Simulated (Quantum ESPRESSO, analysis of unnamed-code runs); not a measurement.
# Calculated records

### A hop of O in HfO2 (P2_1/c), charge 0 (Quantum ESPRESSO)

The cell holds 47 atoms: 16 Hf and 31 O. Cell: a = 9.411 Å, b = 8.427 Å, c = 9.411 Å, α = 110.9°, β = 113.5°, γ = 108.4°. It derives from HfO2 (space group P2_1/c). Nearest the centre at fractional (0.582, 0.669, 0.842): O38 at 1.25 Å, Hf10 at 1.54 Å, O34 at 2.33 Å, O31 at 2.53 Å, O32 at 2.59 Å, Hf8 at 2.62 Å, Hf16 at 2.64 Å, Hf4 at 2.64 Å.

```yaml
method: Quantum ESPRESSO plane-wave DFT, PBEsol, GBRV 1.5 PBEsol potentials; relaxation of all atoms of a defect supercell (and 1 further level or step)
program: Quantum ESPRESSO 7.5
settings_of_one_run: cutoff 489.805 eV, 193 bands, potential files O: o_pbesol_v1.2.uspp.F.UPF, Hf: hf_pbesol_v1.uspp.F.UPF, valence O: 6.0, Hf: 12.0 e, potential kinds O: us, Hf: us, k points zone centre
cost: 3 runs, 49 min in all on 4 MPI ranks of Arm Neoverse V1, shared host (the runs of this entry)
notes: The program’s warnings: negative rho. Keep in mind: sampling at the zone centre alone can move energies of charged and open-shell states by tenths of an eV or more in cells of this size; periodic copies of the defect are only 8.4 Å apart; spin–orbit coupling, which can matter with heavy atoms, is left out. The cutoff of 36 Ry is under the 40 Ry advised for these potentials.
barrier_forward: 1.51 eV
barrier_backward: 1.51 eV
end_less_start: 0.00 eV
hop_length: 2.63 Å
band_iterations_as_the_log_counts_them: 21
```

The top of the band lies 1.51 eV above the start and 1.51 eV above the end. With an assumed prefactor of 1e13 per second it gives one hop a second along this one path at about 590 K; whether such hops link up through the crystal wasn't checked.

[Logs are printed without paths, hosts, clocks, repeated set-up lines and the standing remarks that a program may print on its own settings, such as how far it seeks lower states.]

[Hosts, paths, dates, database ids (printed as entryN), source tags and the programs' standing remarks are cut or masked in the printed files.]
